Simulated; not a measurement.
# NaTbSe2: unfolded bands, part 2 of 3

How much of the parent's band structure survives the superstructure in NaTbSe2? Spin–orbit coupling is left out of the bands unless a step names it.

DFT, LDA+U, plane-wave PAW, default files, scalar-relativistic (the session's first sound run).

So far: Set-up; Effective bands.

In doubt: a part-filled 4f shell, where there is one, can sit in one of many states, so energies may not be the lowest and differences between runs may mislead; derivatives with an open 4f shell can jump between states, which bears on forces and vibrations.

**2. Effective bands (continued)**

Electronic bands along the path, in eV, zero at the valence-band maximum; # counts the bands kept:

```tsv
point	up #13	up #14	up #15	up #16	down #6	down #7	down #8	down #9
Γ	-0.16	0.00	0.00	2.62	-1.65	-0.35	-0.17	-0.17
0.57 of the way	-1.08	-0.08	-0.08	2.64	-1.61	-1.20	-0.24	-0.24
T	-1.74	-0.13	-0.13	2.65	-1.59	-1.59	-0.29	-0.29
0.57 of the way	-1.42	-1.38	-0.60	2.56	-1.71	-1.35	-1.34	-0.64
H2	-1.92	-1.47	-1.15	2.96	-2.27	-1.85	-1.41	-1.10
jump to H0	-1.92	-1.47	-1.15	2.96	-2.27	-1.85	-1.41	-1.10
0.57 of the way	-1.62	-1.42	-1.41	2.55	-2.00	-1.54	-1.38	-1.37
L	-1.78	-1.29	-0.77	1.92	-2.08	-1.66	-1.27	-0.80
0.57 of the way	-1.70	-0.51	-0.36	2.32	-1.73	-1.58	-0.56	-0.45
Γ	-0.16	0.00	0.00	2.62	-1.65	-0.35	-0.17	-0.17
0.57 of the way	-1.72	-1.26	-0.89	2.88	-2.25	-1.65	-1.21	-0.90
S0	-1.86	-1.53	-1.19	2.98	-2.38	-1.80	-1.46	-1.13
jump to S2	-1.86	-1.53	-1.19	2.98	-2.38	-1.80	-1.46	-1.13
0.43 of the way	-1.81	-1.49	-0.95	2.19	-1.82	-1.77	-1.40	-0.94
F	-1.53	-1.01	-0.93	1.48	-1.54	-1.43	-1.05	-0.96
0.43 of the way	-1.66	-0.70	-0.63	2.08	-1.98	-1.54	-0.74	-0.66
Γ	-0.16	0.00	0.00	2.62	-1.65	-0.35	-0.17	-0.17
```

Of the projections kept (Tb s, Tb d, Tb f, Se s, Se p, Na s, not projected), the largest for each band there; the rest of the weight can lie on other orbitals:

```tsv
point	up #13	up #14	up #15	up #16	down #6	down #7	down #8	down #9
Γ	Se p 0.98	Se p 0.99	Se p 0.99	Tb d 0.97	Se p 0.66	Se p 0.91	Se p 0.91	Se p 0.91
T	Se p 0.61	Se p 0.99	Se p 0.99	Tb d 0.98	Se p 0.65	Se p 0.65	Se p 0.92	Se p 0.92
H2	Se p 0.88	Se p 0.82	Se p 0.90	Tb d 0.86	Se p 0.75	Se p 0.89	Se p 0.84	Se p 0.90
H0	Se p 0.88	Se p 0.82	Se p 0.90	Tb d 0.86	Se p 0.75	Se p 0.89	Se p 0.84	Se p 0.90
L	Se p 0.67	Se p 0.95	Se p 0.98	Tb d 0.76	Se p 0.76	Se p 0.71	Se p 0.93	Se p 0.95
Γ	Se p 0.98	Se p 0.99	Se p 0.99	Tb d 0.97	Se p 0.66	Se p 0.91	Se p 0.91	Se p 0.91
```

Peaks of A(k,E) at the labelled points: for each region the eleven nearest the zero at most, each over 6 % of that point's highest, and the highest may be left out; weight and spread sum the levels within three half widths or 0.3 eV, so near peaks share levels. Peaks of the spectral function, the first 40 of 49 rows:

```tsv
point	weight on	E (eV)	A (1/eV)	weight near the peak	rms spread of levels (eV)
Γ	total	-7.86	4.721	2.997	0.092
Γ	total	-6.92	1.23	0.502	0
Γ	total	-3.52	1.387	0.698	0.058
Γ	total	-1.74	1.029	0.516	0.074
Γ	total	-0.16	8.617	5.596	0.118
Γ	total	2.78	9.772	8.179	0.185
X	total	-3.46	1.311	0.624	0.086
X	total	-2.54	3.814	1.89	0.046
X	total	-0.98	7.423	3.758	0.047
X	total	1.5	2.001	1.473	0.163
X	total	1.8	2.166	1.473	0.163
X	total	2.46	3.881	2.996	0.16
X	total	2.74	3.8	2.996	0.16
X	total	4.46	3.938	2.837	0.153
U	total	-3.44	1.295	0.614	0.113
U	total	-2.2	5.205	4.297	0.207
U	total	-1.44	1.239	2.087	0.343
U	total	-1.02	3.24	1.54	0.102
U	total	2.54	5.019	3.779	0.146
U	total	3.08	2.258	1.667	0.172
U	total	3.74	2.003	0.765	0.006
U	total	4.28	1.766	0.691	0.024
K	total	-3.46	1.323	0.897	0.197
K	total	-3.06	1.25	0.897	0.197
K	total	-2.32	6.285	3.112	0.047
K	total	-1.66	2.538	1.12	0.059
K	total	-1.02	1.881	1.432	0.135
K	total	-0.78	2.296	1.432	0.135
K	total	2.04	1.871	2.12	0.184
K	total	2.46	4.756	3.56	0.169
K	total	2.74	3.994	3.56	0.169
K	total	3.96	1.99	1.173	0.189
K	total	4.4	1.408	1.702	0.324
L	total	-3.64	4.116	2.375	0.093
L	total	-2.52	0.513	0.111	0.045
L	total	-1.54	6.143	3.542	0.085
L	total	1.5	0.857	0.527	0.163
L	total	1.82	0.924	0.527	0.163
L	total	2.46	3.824	3.004	0.16
L	total	2.76	3.755	3.004	0.16
```

Edge weights, by row:

```tsv
state (among the solved points)	E (eV)	k1	k2	k3	weight
valence top	0	0	0	0	0.96
valence top	0	0	0.5	0	0.04
conduction bottom	1.483	0.0042	0.4915	0.4957	0.722
conduction bottom	1.483	0.0042	0.9915	0.4957	0.278
```

The DOS has structure finer than the step of the table below, so its rows give means over 1 eV, whole bins alone (the curve runs from -24.4 to 4.62 eV). Peaks (eV: height): total -22.9: 60, -22.7: 20.1, -8.0: 29.0, -7.8: 29.2; Se 4p -3.0: 2.81, -2.6: 4.01, -1.7: 5.64, -1.0: 4.26; Tb 4f -8.0: 28.7, -7.8: 29.0, 2.4: 17.2, 2.7: 16.2; Se 4s -11.4: 11.2; Tb 5d -1.7: 1.78, 2.4: 1.69, 3.0: 1.82, 4.2: 3.48.

* holds the states left over by the projection beside any projected weight of its own, shared among the starred shells. The DOS by E, zero at the valence-band maximum; means over each step; 7 of 11 lines; values in states/eV/cell:

```tsv
E (eV)	total	Se 4p	Tb 4f	Se 4s	Tb 5d	Tb 6s	Na 3s
-23	9.00	0.0327	3.0e-4	0.00981	0.00973	0.00324	0.00249
-22	0	0	0	0	0	0	0
-21	3.00	0.0345	1.1e-4	0.0145	0.00919	0.00337	0.00246
-20	0	0	0	0	0	0	0
-19	0	0	0	0	0	0	0
-18	0	0	0	0	0	0	0
-17	0	0	0	0	0	0	0
-16	0	0	0	0	0	0	0
-15	0	0	0	0	0	0	0
-14	0	0	0	0	0	0	0
-13	0	0	0	0	0	0	0
-12	1.65	0.00328	0.00732	1.25	0.161	0.154	0.0606
-11	2.35	0.00267	0.0214	1.99	0.239	0.0299	0.0338
-10	0	0	0	0	0	0	0
-9	0	0	0	0	0	0	0
-8	6.00	9.0e-4	5.95	0.0199	0.00245	0.00116	0.00103
-7	1.00	1.4e-5	0.996	3.3e-5	6.4e-6	4.2e-6	4.8e-6
-6	0	0	0	0	0	0	0
-5	0	0	0	0	0	0	0
-4	0.475	0.0481	0.395	5.5e-4	0.0195	0.00874	0.00324
-3	3.59	2.06	0.608	0.0411	0.505	0.223	0.131
-2	4.42	3.31	0.0128	0.0394	0.901	0.0474	0.0549
-1	4.08	3.54	0.0503	0.0340	0.334	0.0227	0.0254
0	0.430	0.396	0.0106	7.1e-4	0.0167	7.2e-4	0.00130
1	8.2e-4	8.8e-5	0	0	6.6e-4	2.0e-5	3.5e-5
2	3.14	0.141	2.10	0.00943	0.779	0.0351	0.0380
3	5.83	0.278	3.77	0.0375	1.50	0.0617	0.117
4	3.09	0.314	0.0336	0.141	2.02	0.124	0.282
```

Sums over each group's atoms; a table of it gives point samples, which can step over narrow peaks. The DOS of the group by E, zero at the valence-band maximum; 7 of 8 lines; values in states/eV:

```tsv
E (eV)	Se2: Se 4p	Tb1: Tb 4f	Se2: Se 4s	Tb1: Tb 5d	Tb1: Tb 6s	Na4: Na 3s	Tb1: Tb 5p
-24	0	0	0	0	0	0	0
-23	0.0218	8.2e-5	0.00417	0.00935	0.00300	0.00250	0.0500
-22	0	0	0	0	0	0	0
-21	0.103	3.0e-4	0.0476	0.0287	0.0107	0.00807	12.4
-20	0	0	0	0	0	0	0
-19	0	0	0	0	0	0	0
-18	0	0	0	0	0	0	0
-17	0	0	0	0	0	0	0
-16	0	0	0	0	0	0	0
-15	0	0	0	0	0	0	0
-14	0	0	0	0	0	0	0
-13	0	0	0	0	0	0	0
-12	0.00223	0.00159	0.609	0.00888	0.187	0.0640	0
-11	0	0	8.5e-4	2.8e-6	7.8e-7	1.7e-5	0
-10	0	0	0	0	0	0	0
-9	0	0	0	0	0	0	0
-8	0.00212	10.1	0.0656	0.00801	0.00362	0.00330	0
-7	4.8e-5	3.29	1.1e-4	2.1e-5	1.4e-5	1.6e-5	0
-6	0	0	0	0	0	0	0
-5	0	0	0	0	0	0	0
-4	0	0	0	0	0	0	0
-3	2.33	0.0160	0.0598	0.638	0.345	0.143	0
-2	2.69	0.00938	0.0297	0.727	0.0332	0.0423	0
-1	4.11	0.0597	0.0320	0.279	0.0239	0.0305	0
0	0.106	4.8e-4	3.4e-5	0.00272	5.1e-5	1.3e-4	0
1	0	0	0	0	0	0	0
2	0.123	0.0363	0.00608	0.701	0.0317	0.0346	0
3	0.276	1.97	0.0359	1.53	0.0798	0.122	0
4	0.339	0.0312	0.153	2.27	0.137	0.275	0
```

This run's widths, added to any smearing of the DOS itself: Gaussian 0.1 eV, Lorentzian 0.2 eV plus 0.03 an eV of depth. The intensity by binding energy, zero at the valence-band maximum; values in % of the maximum within 13 eV:

```tsv
binding energy (eV)	21.2 eV	40.8 eV	1486.7 eV	5950 eV
0	7.03	2.30	1.44	3.65
2	66.2	23.5	11.3	30.9
4	3.92	3.99	3.22	3.34
6	0.830	3.02	2.80	2.05
8	9.32	86.3	86.2	44.2
10	0.269	2.19	2.07	5.09
12	-	4.83	5.81	33.4
14	-	1.05	0.546	2.32
16	-	1.37	0.417	1.94
18	-	2.94	0.693	3.87
20	-	17.2	4.02	26.0
22	-	46.8	8.83	50.1
24	-	22.0	3.41	15.8
```

Maxima picked by a test of local sharpness, so broad peaks and shoulders can be missing; peaks within 0.45 eV of a curve's cut are left out. Valence peaks, by row:

```tsv
photon energy (eV)	binding energy (eV)	height (% of the maximum within 13 eV)	main shell	its share (%)
21.2	7.907	10.77	Tb 4f	96.7
21.2	2.557	59.84	Se 4p	80.47
21.2	1.657	100	Se 4p	74.83
40.8	22.81	156.9	Na 2p	56.04
40.8	20.91	79.89	Tb 5p	94.14
40.8	11.46	14.33	Se 4s	47.84
40.8	7.857	100	Tb 4f	99.49
40.8	6.907	25.63	Tb 4f	98.54
40.8	3.457	32.76	Tb 4f	77.8
40.8	2.557	20.65	Se 4p	55.83
40.8	1.657	35.37	Se 4p	50.63
1487	22.76	25.31	Tb 5p	69.69
1487	20.91	19.33	Tb 5p	96.84
1487	11.46	17.05	Se 4s	87.76
1487	7.857	100	Tb 4f	99.68
1487	6.907	25.48	Tb 4f	99.33
1487	3.457	28.76	Tb 4f	88.78
1487	2.557	11.05	Se 4p	75.19
1487	1.657	16.61	Se 4p	77.74
5950	22.71	127.6	Tb 5p	95.76
5950	20.91	129.5	Tb 5p	99.19
5950	11.46	100	Se 4s	95.67
5950	7.907	50.96	Tb 4f	96.19
5950	6.907	13.3	Tb 4f	93.6
5950	3.407	22.82	Tb 4f	50.74
5950	2.557	29.7	Se 4p	79.28
5950	1.657	45.99	Se 4p	79.53
```

Shapes are the site's partial DOS without matrix elements, which overweights lines from ligand s bands. Intensity against emission energy less the core level's binding energy, zero at the valence-band maximum; read off at these points; values in % of the unpolarised maximum:

```tsv
emission energy less the core level's binding energy (eV)	Se K-beta valence	Se K-beta valence, E along x	Se K-beta valence, E along y	Se K-beta valence, E along z	Se L3-N1
-24.0	0.678	0.682	0.682	0.670	0.427
-23.0	0.909	0.918	0.918	0.891	0.665
-22.0	1.01	1.03	1.03	0.983	0.740
-21.0	1.06	1.08	1.08	1.02	0.977
-20.0	0.944	0.963	0.963	0.908	0.871
-19.0	0.840	0.849	0.849	0.822	0.940
-18.0	0.836	0.840	0.840	0.828	1.19
-17.0	0.893	0.895	0.895	0.890	1.62
-16.0	0.991	0.991	0.991	0.990	2.39
-15.0	1.13	1.13	1.13	1.13	3.89
-14.0	1.31	1.31	1.31	1.31	7.40
-13.0	1.56	1.56	1.56	1.56	18.7
-12.0	1.89	1.89	1.89	1.90	68.9
-11.0	2.30	2.30	2.30	2.30	72.0
-10.0	2.85	2.85	2.85	2.85	19.1
-9.0	3.67	3.67	3.67	3.66	7.69
-8.0	4.93	4.94	4.94	4.93	4.63
-7.0	7.01	7.02	7.02	6.98	2.67
-6.0	10.7	10.8	10.8	10.7	1.77
-5.0	18.4	18.5	18.5	18.2	1.38
-4.0	36.2	36.4	36.4	35.8	1.44
-3.0	68.8	69.0	69.0	68.4	2.62
-2.0	96.3	96.3	96.3	96.1	2.78
-1.6	100.0	99.6	99.6	101	2.83
-1.5	99.8	99.3	99.3	101	2.80
-1.0	91.8	90.7	90.7	93.9	2.21
0.0	53.1	52.3	52.3	54.7	0.854
1.0	25.4	25.1	25.1	26.1	0.491
```

Sums over each group's atoms; left-over states aren't shared out by site. Site centres, by row:

```tsv
group	element	shell	occupied states	centre of occupied part (eV)	centre up to the window's top (eV)
Tb1	Tb	6s	0.4944	-6.349	-2.942
Tb1	Tb	5p	5.885	-21.81	-21.81
Tb1	Tb	5d	2.198	-3.942	1.09
Tb1	Tb	4f	8.051	-7.164	-3.024
Se2	Se	4s	3.403	-11.22	-10.28
Se2	Se	4p	9.428	-1.882	-1.462
Na4	Na	3s	0.3164	-5.53	0.3848
Na4	Na	2p	5.988	-22.91	-22.91
```

Recipe: projected DOS times atomic cross section and asymmetry factor (linear light, 54.7° from the polarisation), occupied states only, Fermi edge at 77 K, a Lorentzian width of 0.2 eV growing by 0.03 eV per eV of binding energy, and a resolution of 0.1 eV. Curves are cut 10 eV under the photon energy, above any shell that the free atom's threshold puts out of reach, or at the lower edge of the window: 10.4 eV at 21.2 eV, 24.4 eV at 40.8 eV, 24.4 eV at 1486.7 eV and 24.4 eV at 5950 eV. A star in tables and legends marks shells that hold the states left over by the projection (0.3 % of the filled ones), a stand-in for orbitals that the files don't project on. Matrix elements of the solid and inelastic losses aren't modelled, nor non-dipole terms, which matter above 3 keV.

How the area divides among the shells (%):

```tsv
shell	21.2 eV	40.8 eV	1486.7 eV	5950 eV
Tb 5p	0.0	37.5	21.7	55.0
Tb 5d	17.9	6.3	2.4	2.3
Tb 4f	5.1	21.2	49.3	8.9
Se 4s	0.0	1.5	7.6	17.8
Se 4p	76.8	8.0	13.4	14.0
Na 2p	0.0	25.3	5.3	1.4
```

Cross sections used, in Mb an electron:

```tsv
shell	21.2 eV	40.8 eV	1486.7 eV	5950 eV
Tb 5p	-	1.1	0.0018	1.2e-4
Tb 5d	2.5	0.49	5.4e-4	1.3e-5
Tb 4f	0.16	0.45	0.0030	1.4e-5
Se 4s	-	0.075	0.0011	6.6e-5
Se 4p	2.0	0.14	6.9e-4	1.9e-5
Na 2p	-	0.74	4.4e-4	2.9e-6
```

States with weight above 0.08 nearest the zero at Γ of the zone, within the window kept, -8.0 to 4.9 eV (levels that the program groups as degenerate share a row):

```tsv
E (eV)	weight, total	spin
-1.80	0.28	up
-1.65	0.24	down
-0.35	0.89	down
-0.17	1.89	down
-0.16	0.90	up
0.00	1.92	up
2.60	0.52	down
2.62	1.29	up
2.62	1.04	down
2.76	0.99	down
```

At this lattice the functional leaves a pressure of -3.1 GPa, which narrows the bands against the functional's own equilibrium.

Measured cost: 31 s on 4 threads of Intel Xeon Platinum 8488C (Sapphire Rapids), shared host (SCF, states at listed k-points, bands and DOS, LDA+U, spin-polarised, NaTbSe2, 4 atoms, k-mesh 8×8×8, cutoff 420 eV, dense mesh 10×10×10).

(Part 2 of 3 ends here.)

[Logs are printed without paths, hosts, clocks, repeated set-up lines and the standing remarks that a program may print on its own settings, such as how far it seeks lower states.]

[Hosts, paths, dates, database ids (printed as entryN), source tags and the programs' standing remarks are cut or masked in the printed files.]

[Maps of the electrostatic potential energy from the program leave out the sawtooth potential of an applied field or a dipole correction, so their vacuum need not be flat; work functions include it.]
